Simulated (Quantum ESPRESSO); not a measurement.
# Monolayer T-ZrS2: surface electronic structure

How far below the vacuum do the levels of monolayer T-ZrS2 lie, and where along the normal do they sit?

Calculated with Quantum ESPRESSO 7.5; DFT, PBEsol, plane waves, ultrasoft GBRV pseudopotentials, scalar-relativistic.

Report form: the programs' logs are mostly left out.

### 1. Set-up

The cell holds 3 atoms: 2 S and 1 Zr. Its edges and angles: a = 3.630 Å, b = 3.630 Å, c = 17.916 Å, α = 90.0°, β = 90.0°, γ = 120.0°. It derives from ZrS2. How the cell was made: sheets cut from a layered crystal; 1 sheet; biaxial strain (%): 0. Regions: L1, 1 atom (1 S); L2, 1 atom (1 Zr); L3, 1 atom (1 S). Vacuum lies along c.

### 2. Relaxation

The cut or typed positions aren't at rest, and spectra shift with geometry, so the relaxation comes first. A dispersion term is on.

Contents of relax.in:

```
&control
  calculation = 'relax'
  prefix = 'pes'
  outdir = './tmp'
  pseudo_dir = './pp'
  tprnfor = .true.
  nstep = 45
  forc_conv_thr = 0.00117
/
&system
  ibrav = 0
  nat = 3
  ntyp = 2
  ecutwfc = 40.0
  ecutrho = 200.0
  occupations = 'smearing'
  nbnd = 20
  smearing = 'fd'
  degauss = 0.00147
  vdw_corr = 'dft-d3'
  dftd3_version = 4
/
&electrons
  conv_thr = 1.8e-08
  mixing_beta = 0.3
  electron_maxstep = 120
  mixing_mode = 'local-TF'
/
&ions
/
ATOMIC_SPECIES
S 32.0600 s_pbesol_v1.4.uspp.F.UPF
Zr 91.2240 zr_pbesol_v1.uspp.F.UPF
CELL_PARAMETERS angstrom
 3.629999041 0.000000000 0.000000000
 -1.814999520 3.143671385 0.000000000
 0.000000000 0.000000000 17.915640000
ATOMIC_POSITIONS crystal
S 0.333333333 0.666666667 0.581371360
Zr 0.000000000 0.000000000 0.500000000
S 0.666666667 0.333333333 0.418628640
K_POINTS automatic
6 6 1 0 0 0
```

The run is started by

```sh
$ OMP_NUM_THREADS=1 mpirun -n 4 pw.x -nk 4 -in relax.in > relax.out
```

Wall time 38 s (4 MPI ranks of Intel Xeon at 2.60GHz (Ice Lake), shared host).

Step by step:

```csv
step,energy less that of the first step (eV),largest force (eV/Å)
1,0.0000,0.1583
2,-0.0009,0.1208
3,-0.0016,0.0798
4,-0.0022,0.0184
```

The atoms that moved most (Å):

```csv
atom,dx,dy,dz,length
S1,0.000,0.000,-0.012,0.012
S3,0.000,0.000,0.012,0.012
```

The relaxed structure:

```cif
data_structure
_symmetry_space_group_name_H-M 'P 1'
_symmetry_Int_Tables_number 1
_cell_length_a 3.6300
_cell_length_b 3.6300
_cell_length_c 17.9156
_cell_angle_alpha 90.000
_cell_angle_beta 90.000
_cell_angle_gamma 120.000
_cell_volume 204.44
loop_
_atom_site_label
_atom_site_type_symbol
_atom_site_fract_x
_atom_site_fract_y
_atom_site_fract_z
_atom_site_occupancy
S1 S 0.33333 0.66667 0.58069 1
Zr2 Zr 0.00000 0.00000 0.50000 1
S3 S 0.66667 0.33333 0.41931 1
```

A gap read on the k-mesh alone can miss the band edges.

This step gave:

| Property | Result |
| --- | --- |
| free energy | -2007.3844 eV |
| Fermi energy | -1.511 eV |
| gap on the k-mesh | 1.035 eV |

The relaxation ends 0.7 meV an atom lower, with a largest force of 0.018 eV/Å.

### 3. Self-consistent run

The self-consistent run comes first.

Contents of scf.in:

```
&control
  calculation = 'scf'
  prefix = 'pes'
  outdir = './tmp'
  pseudo_dir = './pp'
  tprnfor = .true.
/
&system
  ibrav = 0
  nat = 3
  ntyp = 2
  ecutwfc = 40.0
  ecutrho = 200.0
  occupations = 'smearing'
  nbnd = 20
  smearing = 'fd'
  degauss = 0.00147
/
&electrons
  conv_thr = 1.8e-08
  mixing_beta = 0.3
  electron_maxstep = 120
  mixing_mode = 'local-TF'
/
ATOMIC_SPECIES
S 32.0600 s_pbesol_v1.4.uspp.F.UPF
Zr 91.2240 zr_pbesol_v1.uspp.F.UPF
CELL_PARAMETERS angstrom
 3.629999010 0.000000000 0.000000000
 -1.814999510 3.143669900 0.000000000
 0.000000000 0.000000000 17.915638700
ATOMIC_POSITIONS crystal
S 0.333333330 0.666666670 0.580689410
Zr 0.000000000 0.000000000 0.500000000
S 0.666666670 0.333333330 0.419310590
K_POINTS automatic
12 12 1 0 0 0
```

The run is started by

```sh
$ OMP_NUM_THREADS=1 mpirun -n 4 pw.x -nk 4 -in scf.in > scf.out
```

Wall time 23 s (4 MPI ranks).

Numbers from this step:

* free energy: -2006.8052 eV
* Fermi energy: -1.507 eV
* gap on the k-mesh: 1.043 eV

### 4. Planar potential and vacuum level

pp.x writes the bare plus Hartree potential and average.x takes its planar mean, whose flat part in the vacuum is the vacuum level.

Contents of pp.in:

```
&inputpp
  prefix = 'pes'
  outdir = './tmp'
  filplot = 'v.dat'
  plot_num = 11
/
```

Contents of average.in:

```
1
v.dat
1.0
400
3
3.779
```

The run is started by

```sh
$ OMP_NUM_THREADS=1 pp.x -in pp.in > pp.out
$ OMP_NUM_THREADS=1 average.x < average.in > average.out
```

The job ended after 3.2 s (1 MPI rank).

This step gave:

| Item | Value |
| --- | --- |
| ionisation potential, upper face | 6.380 eV |
| upper vacuum level less the lowest empty level (Kohn–Sham affinity) | 5.337 eV |
| ionisation potential, lower face | 6.380 eV |

From the valence-band maximum. Table of planar mean, electrostatic potential by z:

```csv
z (Å),"planar mean, electrostatic potential (eV)"
0.0,6.38
0.5,6.38
1.0,6.38
1.5,6.38
2.0,6.38
2.5,6.38
3.0,6.38
3.5,6.38
4.0,6.38
4.5,6.38
5.0,6.37
5.5,6.31
6.0,6.06
6.5,4.75
7.0,-1.22
7.5,-9.17
8.0,-6.30
8.5,-11.7
9.0,-20.2
9.5,-9.57
10.0,-7.08
10.5,-8.57
11.0,0.413
11.5,5.14
12.0,6.13
12.5,6.33
13.0,6.37
13.5,6.38
14.0,6.38
14.5,6.38
15.0,6.38
15.5,6.38
16.0,6.38
16.5,6.38
17.0,6.38
17.5,6.38
```

### 5. Bands by layer

The bands are solved at chosen points on the fixed potential, and their plane-wave coefficients give each state's share by layer.

Contents of bands.in:

```
&control
  calculation = 'bands'
  prefix = 'pes'
  outdir = './tmp'
  pseudo_dir = './pp'
  verbosity = 'high'
/
&system
  ibrav = 0
  nat = 3
  ntyp = 2
  ecutwfc = 40.0
  ecutrho = 200.0
  occupations = 'smearing'
  nbnd = 20
  smearing = 'fd'
  degauss = 0.00147
/
&electrons
  conv_thr = 1.8e-08
  mixing_beta = 0.3
  electron_maxstep = 120
  mixing_mode = 'local-TF'
  diago_full_acc = .true.
/
ATOMIC_SPECIES
S 32.0600 s_pbesol_v1.4.uspp.F.UPF
Zr 91.2240 zr_pbesol_v1.uspp.F.UPF
CELL_PARAMETERS angstrom
 3.629999010 0.000000000 0.000000000
 -1.814999510 3.143669900 0.000000000
 0.000000000 0.000000000 17.915638700
ATOMIC_POSITIONS crystal
S 0.333333330 0.666666670 0.580689410
Zr 0.000000000 0.000000000 0.500000000
S 0.666666670 0.333333330 0.419310590
K_POINTS crystal
48
 0.33333333 0.33333333 0.00000000 1
 0.31666667 0.31666667 0.00000000 1
 0.30000000 0.30000000 0.00000000 1
 0.28333333 0.28333333 0.00000000 1
 0.26666667 0.26666667 0.00000000 1
 0.25000000 0.25000000 0.00000000 1
 ! [... 40 more points ...]
 0.36666667 0.26666667 0.00000000 1
 0.35000000 0.30000000 0.00000000 1
```

The run is started by

```sh
$ OMP_NUM_THREADS=1 mpirun -n 4 pw.x -nk 4 -in bands.in > bands.out
```

Run time: 22 s. Hardware: 4 MPI ranks.

A(k,E), total over k along the path and E. Zero: valence-band maximum.

Ten even steps from '0' (0.01 eV⁻¹) to '9' (3.58 eV⁻¹), each cell a mean:
```
003444577541003434410000000000
000001000000000011000011100000
234444430000000001245777777532
754210014320001345643100011467
444565432134443342000000000134
001123457886567521000000003310
000000000002421123443322331000
000000000000000000000122100000
000000000003630000000000000000
000001344586368754310000000000
000343114654445534578755411000
554101444100000130001233475445
888887541000000023111222248988
024554444457875445887789864420
974446886432113456544432344469
455542113443334433343000001454
000000000000110000001443343100
000000000000000000000000000000
000000000000000000000000000000
000000000000000000000000000000
000000000000000000000000000000
000000000000000000000000000000
```
Columns: k along the path (Å⁻¹) from 0 to 2.73; rows upwards: E (eV) from -7.26 to 4.91.

A(k,E), top over k along the path and E. Zero: valence-band maximum.

Values in eV⁻¹, 12 rows by 16 columns, each cell a mean:
```
0.03 0.15 0.21 0.30 0.39 0.24 0.06 0.15 0.26 0.23 0.07 0.02 0.02 0.02 0.04 0.03
0.22 0.10 0.08 0.14 0.18 0.06 0.03 0.03 0.12 0.22 0.23 0.13 0.06 0.09 0.15 0.22
0.12 0.24 0.34 0.34 0.33 0.32 0.27 0.29 0.27 0.12 0.03 0.01 0.01 0.01 0.10 0.11
0.01 0.01 0.02 0.04 0.06 0.17 0.21 0.20 0.17 0.19 0.20 0.19 0.17 0.19 0.07 0.01
0.01 0.01 0.02 0.03 0.04 0.10 0.54 0.27 0.05 0.04 0.03 0.03 0.04 0.02 0.01 0.01
0.03 0.13 0.34 0.34 0.56 0.86 0.46 0.73 0.73 0.60 0.61 0.49 0.37 0.17 0.06 0.03
0.80 0.66 0.54 0.57 0.37 0.06 0.05 0.04 0.23 0.20 0.11 0.22 0.29 0.53 0.74 0.80
0.33 0.42 0.44 0.50 0.41 0.42 0.42 0.41 0.41 0.61 0.75 0.71 0.74 0.67 0.46 0.34
0.51 0.46 0.47 0.30 0.30 0.25 0.23 0.24 0.27 0.29 0.29 0.20 0.06 0.13 0.38 0.50
0.02 0.02 0.01 0.01 0.01 0.01 0.02 0.02 0.01 0.01 0.02 0.09 0.21 0.16 0.03 0.02
0.01 0.01 0.01 0.00 0.00 0.00 0.00 0.00 0.00 0.00 0.01 0.01 0.01 0.01 0.01 0.01
0.00 0.00 0.00 0.00 0.00 0.00 0.00 0.00 0.00 0.00 0.00 0.00 0.00 0.00 0.00 0.00
```
Columns: k along the path (Å⁻¹) from 0 to 2.73; rows upwards: E (eV) from -7.26 to 4.91.

A(k,E), middle over k along the path and E. Zero: valence-band maximum.

Ten even steps from '_' (0.00 eV⁻¹) to '@' (1.93 eV⁻¹), each cell a mean:
```
____..::::::--++==--::______::::::::--______________________
____________________________________________......__________
::--++++++++==::____________________::==**%%@@@@@@@@%%++--..
##++==::..____..::::..________..::==**++--::........::==**##
------==++==----........::::..--==::__________________..----
______..::----==**####**++**##==..__________________::::..__
______________________::==::....::::--::::........::________
____________________________________________....____________
____________________________________________________________
______________..........__....::....________________________
________..______......................::::::......__________
......______......__________________________......::........
==--------::....__________________..______....__....::----==
____....::::..::::::--==++==--::::::------::------::....____
::::..::::--==++==--::......::--------::......____........::
................::----::::::----::::::::..____________......
________________________________________..............______
____________________________________________________________
____________________________________________________________
____________________________________________________________
____________________________________________________________
____________________________________________________________
```
Columns: k along the path (Å⁻¹) from 0 to 2.73; rows upwards: E (eV) from -7.26 to 4.91.

Peaks of A(k,E) at the labelled points: for each region the eleven nearest the zero at most, each over 6 % of that point's highest, and the highest may be left out; weight and spread sum the levels within three half widths or 0.3 eV, so near peaks share levels. Peaks of the spectral function, the first 40 of 60 rows:

```csv
point,weight on,E (eV),A (1/eV),weight near the peak,rms spread of levels (eV)
K,total,-3.36,8.766,3,0.075
K,total,-3.24,5.735,3,0.075
K,total,-1.88,8.298,3,0.123
K,total,-1.62,4.646,3,0.123
K,total,2.4,4.015,1,0
K,total,3.18,7.995,2,0
K,top,-3.36,2.367,0.84,0.077
K,top,-3.22,1.691,0.84,0.077
K,top,-1.88,2.274,0.914,0.129
K,top,-1.62,1.671,0.914,0.129
K,top,2.4,0.361,0.088,0
K,top,3.18,1.073,0.268,0
K,middle,-3.36,1.538,0.492,0.07
K,middle,-1.88,2.236,0.611,0.073
K,middle,2.4,2.052,0.511,0
K,middle,3.18,4.181,1.047,0
Γ,total,-3.88,3.981,1,0
Γ,total,-2.7,7.989,2,0
Γ,total,-0.92,4.07,1,0
Γ,total,0,8.017,2,0
Γ,total,1.62,7.946,2,0
Γ,total,2.56,4.015,1,0
Γ,top,-3.88,0.984,0.247,0
Γ,top,-2.7,1.803,0.451,0
Γ,top,-0.92,1.229,0.301,0
Γ,top,0,3.161,0.791,0
Γ,top,1.62,0.842,0.209,0
Γ,top,2.56,1.094,0.275,0
Γ,middle,-3.88,1.615,0.407,0
Γ,middle,-2.7,2.884,0.723,0
Γ,middle,-0.92,0.818,0.201,0
Γ,middle,0,0.529,0.128,0
Γ,middle,1.62,4.516,1.143,0
Γ,middle,2.56,0.971,0.237,0
M,total,-4.42,4.008,1,0
M,total,-2.84,4.302,1,0
M,total,-2.48,5.375,2,0.064
M,total,-2.38,5.31,2,0.064
M,total,-1.22,4.335,2,0.133
M,total,-0.96,4.294,2,0.133
```

States with weight above 0.08 nearest the zero at K of the zone, within the window kept, -4.4 to 4.9 eV (levels that the program groups as degenerate share a row):

```csv
E (eV),"weight, total","weight, top","weight, middle"
-3.37,2.00,0.53,0.36
-3.21,1.00,0.31,0.13
-1.89,2.00,0.54,0.56
-1.63,1.00,0.38,0.05
2.39,1.00,0.09,0.51
3.18,2.00,0.27,1.05
```

States with weight above 0.08 nearest the zero at Γ of the zone, within the window kept, -4.4 to 4.9 eV (levels that the program groups as degenerate share a row):

```csv
E (eV),"weight, total","weight, top","weight, middle"
-3.89,1.00,0.25,0.41
-2.70,2.00,0.45,0.72
-0.92,1.00,0.30,0.20
0.00,2.00,0.79,0.13
1.63,2.00,0.21,1.14
2.57,1.00,0.28,0.24
```

States with weight above 0.08 nearest the zero at M of the zone, within the window kept, -4.4 to 4.9 eV (levels that the program groups as degenerate share a row):

```csv
E (eV),"weight, total","weight, top","weight, middle"
-4.42,1.00,0.25,0.23
-2.84,1.00,0.33,0.13
-2.49,1.00,0.25,0.17
-2.36,1.00,0.27,0.28
-1.22,1.00,0.30,0.20
-0.95,1.00,0.33,0.10
1.04,1.00,0.21,0.29
3.46,1.00,0.02,0.80
3.79,1.00,0.05,0.64
```

### 6. Outcome

```json
{"ionisation potential": "6.38 eV", "electron affinity (Kohn–Sham)": "5.34 eV"}
```

The valence top of monolayer T-ZrS2 lies 6.38 eV below the vacuum and the lowest empty level 5.34 eV. The gap on the path is indirect, from Γ to M. The in-plane lattice is the parent's, not this functional's own, and band edges are sensitive to such strain. The affinity uses the Kohn–Sham gap, which is too small, so the true affinity is lower and the true ionisation potential usually higher.

[Logs are printed without paths, hosts, clocks, repeated set-up lines and the standing remarks that a program may print on its own settings, such as how far it seeks lower states.]

[Hosts, paths, dates, database ids (printed as entryN), source tags and the programs' standing remarks are cut or masked in the printed files.]

[Maps of the electrostatic potential energy from the unnamed code leave out the sawtooth potential of an applied field or a dipole correction, so their vacuum need not be flat; work functions include it.]
